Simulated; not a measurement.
# Collinear magnetic orders of EuCo2Si2, part 2 of 2

Aim: find out whether EuCo2Si2 carries moments, and which collinear order costs least.

Plane-wave spin-polarised DFT; first run at PBEsol with U = 6 eV on Eu f; each input names its own settings.

So far. Step 2 (Order 1, typed as ferro +++): The run ends ferromagnetic, with moments up to 6.83 μB; some typed moments fell under 0.15 μB. Step 3 (Run 2 (ferri ++−)): The run ends ferromagnetic, with moments up to 6.83 μB; some typed moments fell under 0.15 μB.

## 5. Start 4: antiferro q=(0,1/2,0) +−−++−

Level of this step: PBEsol with U = 6 eV on Eu f; plane-wave spin-polarised DFT, collinear, default PAW files, self-consistent single point.

The cell is doubled to 10 atoms to hold this order.

input.yaml reads:

```yaml
crystal:
  lattice:
    - [-1.94733528, 1.94733528, 5.06690221]
    - [3.89467056, -3.89467056, 10.13380442]
    - [1.94733528, 1.94733528, -5.06690221]
  atoms:
    - { symbol: Eu, position: [0.0, 0.0, 0.0], spin: 7.0 }
    - { symbol: Eu, position: [0.0, 0.5, 0.0], spin: -7.0 }
    - { symbol: Co, position: [0.75, 0.125, 0.5], spin: -2.0 }
    - { symbol: Co, position: [0.75, 0.625, 0.5], spin: 2.0 }
    - { symbol: Co, position: [0.25, 0.375, 0.5], spin: 2.0 }
    - { symbol: Co, position: [0.25, 0.875, 0.5], spin: -2.0 }
    - { symbol: Si, position: [0.36253935, 0.181269675, 0.0] }
    - { symbol: Si, position: [0.36253935, 0.681269675, 0.0] }
    - { symbol: Si, position: [0.63746065, 0.318730325, 0.0] }
    - { symbol: Si, position: [0.63746065, 0.818730325, 0.0] }
magnetization:
  spin_polarized: true
kpoints:
  mp_grid: { grid: [12, 6, 12] }
hamiltonian:
  xc: pbesol
  hubbard:
    sites: [{ species: Eu, l: f, u_eff: 6.0 }]
    projectors: ortho-atomic
scf:
  occupations: { method: fermi_dirac, width: 0.15 }
checkpoint:
  write: ground.run
  compress: false
  write_wavefunctions: false
  write_every: 100000
```

Command:

```bash
$ dft run input.yaml --threads 4 --pin off --max-ram 8192MiB --backend cpu --events-out ev --progress --plain --runs-dir out
```

Numbers of over 12 decimals in the logs are rounded to 6 here.

What it wrote:

```text
basis.fft_grid_basis auto: the FFT boxes are laid along the combinations [[1, 0, 1], [0, 1, 2], [0, 0, 1]] of the cell's own vectors, 3.895, 7.789 and 5.767 Å long. The dense box has 27×54×40 points. Along the cell's own vectors, as sized, it would have 40×80×40, 2.19 times as many. Of the 4 symmetry operations that the crystal satisfies within crystal.symmetry.tolerance (time reversal apart; of a slab, those that ke [...]
band count auto-derived: 85 (N_el = 118.0; filled up to band 59; 84 by the electrons, moments and atoms)
Engine: dft, aarch64-unknown-linux-gnu
[...]
SCF iter   9: F=—  HF=-40192.870319 eV  |F-HF|=—  |Δ(HF+E_count)|=   2.78e-2  Δρ=1.95e-3 (↑1.95e-3 ↓1.73e-3)  dr2=1.51e-2  dr2_m=2.04e-3  M=-0.000 μB ∫|m|=14.305 μB  β_m=0.83  ethr=1.82e-5  ⟨swp⟩=3.0  Hψ=79145  notcnv=0  defer=8
SCF iter  10: F=—  HF=-40192.875143 eV  |F-HF|=—  |Δ(HF+E_count)|=   4.82e-3  Δρ=1.45e-3 (↑1.33e-3 ↓1.45e-3)  dr2=8.57e-3  dr2_m=2.21e-4  M=0.001 μB ∫|m|=14.261 μB  β_m=0.92  ethr=1.28e-5  ⟨swp⟩=3.2  Hψ=78646  notcnv=0  defer=8
SCF iter  11: F=—  HF=-40192.877395 eV  |F-HF|=—  |Δ(HF+E_count)|=   2.25e-3  Δρ=1.08e-3 (↑6.63e-4 ↓1.08e-3)  dr2=2.30e-3  dr2_m=3.57e-4  M=-0.001 μB ∫|m|=14.212 μB  β_m=0.73  ethr=7.26e-6  ⟨swp⟩=2.7  Hψ=79470  notcnv=0  defer=9
```

It took 5 min on 4 threads of Arm Neoverse V2, shared host; peak memory 4.5 GiB.

Residual by cycle:

cycle, log10 residual and a bar from the least value:
```
        1        1.2 ##############################
        2        0.6 #########################
        3        0.9 ############################
        4       -0.1 ####################
        5       -0.5 #################
        6       -0.9 ##############
        7        0.6 ##########################
        8       -1.7 ########
        9       -1.8 ######
       10       -2.1 #####
       11       -2.6
```

The run was cut off at its time limit.

After 11 cycles the residual stands at 0.0023.

## 6. Start 5: antiferro q=(0,1/2,0) +−+−−+

This order needs a doubled cell of 10 atoms.

input.yaml, the sections that differ from step 5:

```yaml
crystal:
  lattice:
    - [-1.94733528, 1.94733528, 5.06690221]
    - [3.89467056, -3.89467056, 10.13380442]
    - [1.94733528, 1.94733528, -5.06690221]
  atoms:
    - { symbol: Eu, position: [0.0, 0.0, 0.0], spin: 7.0 }
    - { symbol: Eu, position: [0.0, 0.5, 0.0], spin: -7.0 }
    - { symbol: Co, position: [0.75, 0.125, 0.5], spin: 2.0 }
    - { symbol: Co, position: [0.75, 0.625, 0.5], spin: -2.0 }
    - { symbol: Co, position: [0.25, 0.375, 0.5], spin: -2.0 }
    - { symbol: Co, position: [0.25, 0.875, 0.5], spin: 2.0 }
    - { symbol: Si, position: [0.36253935, 0.181269675, 0.0] }
    - { symbol: Si, position: [0.36253935, 0.681269675, 0.0] }
    - { symbol: Si, position: [0.63746065, 0.318730325, 0.0] }
    - { symbol: Si, position: [0.63746065, 0.818730325, 0.0] }
# magnetization, kpoints, hamiltonian, scf, checkpoint: as in step 5
```

What it wrote:

```text
basis.fft_grid_basis auto: the FFT boxes are laid along the combinations [[1, 0, 1], [0, 1, 2], [0, 0, 1]] of the cell's own vectors, 3.895, 7.789 and 5.767 Å long. The dense box has 27×54×40 points. Along the cell's own vectors, as sized, it would have 40×80×40, 2.19 times as many. Of the 4 symmetry operations that the crystal satisfies within crystal.symmetry.tolerance (time reversal apart; of a slab, those that ke [...]
band count auto-derived: 85 (N_el = 118.0; filled up to band 59; 84 by the electrons, moments and atoms)
Engine: dft, aarch64-unknown-linux-gnu
[...]
SCF iter  10: F=—  HF=-40192.878579 eV  |F-HF|=—  |Δ(HF+E_count)|=   1.37e-2  Δρ=1.69e-3 (↑1.61e-3 ↓1.69e-3)  dr2=1.10e-2  dr2_m=1.27e-3  M=0.000 μB ∫|m|=14.236 μB  β_m=0.85  ethr=2.63e-6  ⟨swp⟩=2.2  Hψ=81995  notcnv=0  defer=1
SCF iter  11: F=—  HF=-40192.879631 eV  |F-HF|=—  |Δ(HF+E_count)|=   1.05e-3  Δρ=9.41e-4 (↑9.41e-4 ↓7.52e-4)  dr2=1.55e-3  dr2_m=7.13e-4  M=0.000 μB ∫|m|=14.262 μB  β_m=0.91  ethr=2.63e-6  ⟨swp⟩=3.3  Hψ=76535  notcnv=0  defer=5
SCF iter  12: F=—  HF=-40192.879536 eV  |F-HF|=—  |Δ(HF+E_count)|=   9.41e-5  Δρ=6.16e-4 (↑5.33e-4 ↓6.16e-4)  dr2=1.52e-3  dr2_m=1.02e-4  M=0.001 μB ∫|m|=14.217 μB  β_m=0.95  ethr=1.31e-6  ⟨swp⟩=2.2  Hψ=61928  notcnv=0
```

Run time: 5 min. Hardware: 4 threads; peak memory 4.5 GiB.

Residual by cycle:

cycle, log10 residual and a bar from the least value:
```
        1        1.2 ##############################
        2        0.6 ##########################
        3        0.9 ############################
        4       -0.1 ####################
        5       -0.5 ##################
        6       -1.2 ############
        7       -0.5 #################
        8       -1.2 ############
        9       -2.5 ##
       10       -2.0 ######
       11       -2.8 
       12       -2.8
```

The run was cut off at its time limit.

After 12 cycles the residual stands at 0.0015.

## 7. The states side by side

Lowest of the starts tried; no proof of the ground state; magnetic atoms are those with over 0.25 μB in the lowest state with moments; «order kept» is no where a typed moment turned over or fell under 0.15 μB. Ranking, by row:

```
typed order    final state  order kept  energy over the lowest (meV an atom)  energy (meV a magnetic atom)  largest moment (μB)  net moment (μB a cell)  atoms
  ferri ++-  ferromagnetic          no                                     0                             0                6.829                   7.073      5
  ferro +++  ferromagnetic          no                                     0                             0                6.829                   7.073      5
```

## 8. Outcome

| Quantity | Value |
| --- | --- |
| lowest state found | ferromagnetic (typed ferri ++−) |
| largest site moment in that state | 6.83 μB |
| net moment a cell in that state | 7.07 μB |

**Reading.** Of the runs that finished, the ferromagnetic state from the start «ferri ++−» lies lowest, with moments up to 6.83 μB. Not in the ranking, since the run did not finish: «antiferro q=(0,0,1/2) +−+−−+», «antiferro q=(0,1/2,0) +−−++−» and «antiferro q=(0,1/2,0) +−+−−+».

To bear in mind: Only free energies at a smearing of 0.15 eV are compared; with states at the Fermi level the differences shift at zero width. Only 1 distinct collinear end states were compared; further patterns, canted and longer-period orders are not in the ranking. The cell is a computed entry of a database, at its computed volume; whether it is the phase that this substance takes at low temperature was not checked, so the results belong to this structure alone. The 4f shell is half filled, so it carries no orbital moment to first order.

[Logs and program files are shortened in this print: banners, set-up blocks, solver, clock and traceback lines can be left out without a mark of their own.]

[Logs are printed without paths, hosts, clocks, repeated set-up lines and the standing remarks that a program may print on its own settings, such as how far it seeks lower states.]

[Hosts, paths, dates, database ids (printed as entryN), source tags and the programs' standing remarks are cut or masked in the printed files.]

[Where a cell is said to come from a database of computed structures, the database is the Materials Project.]
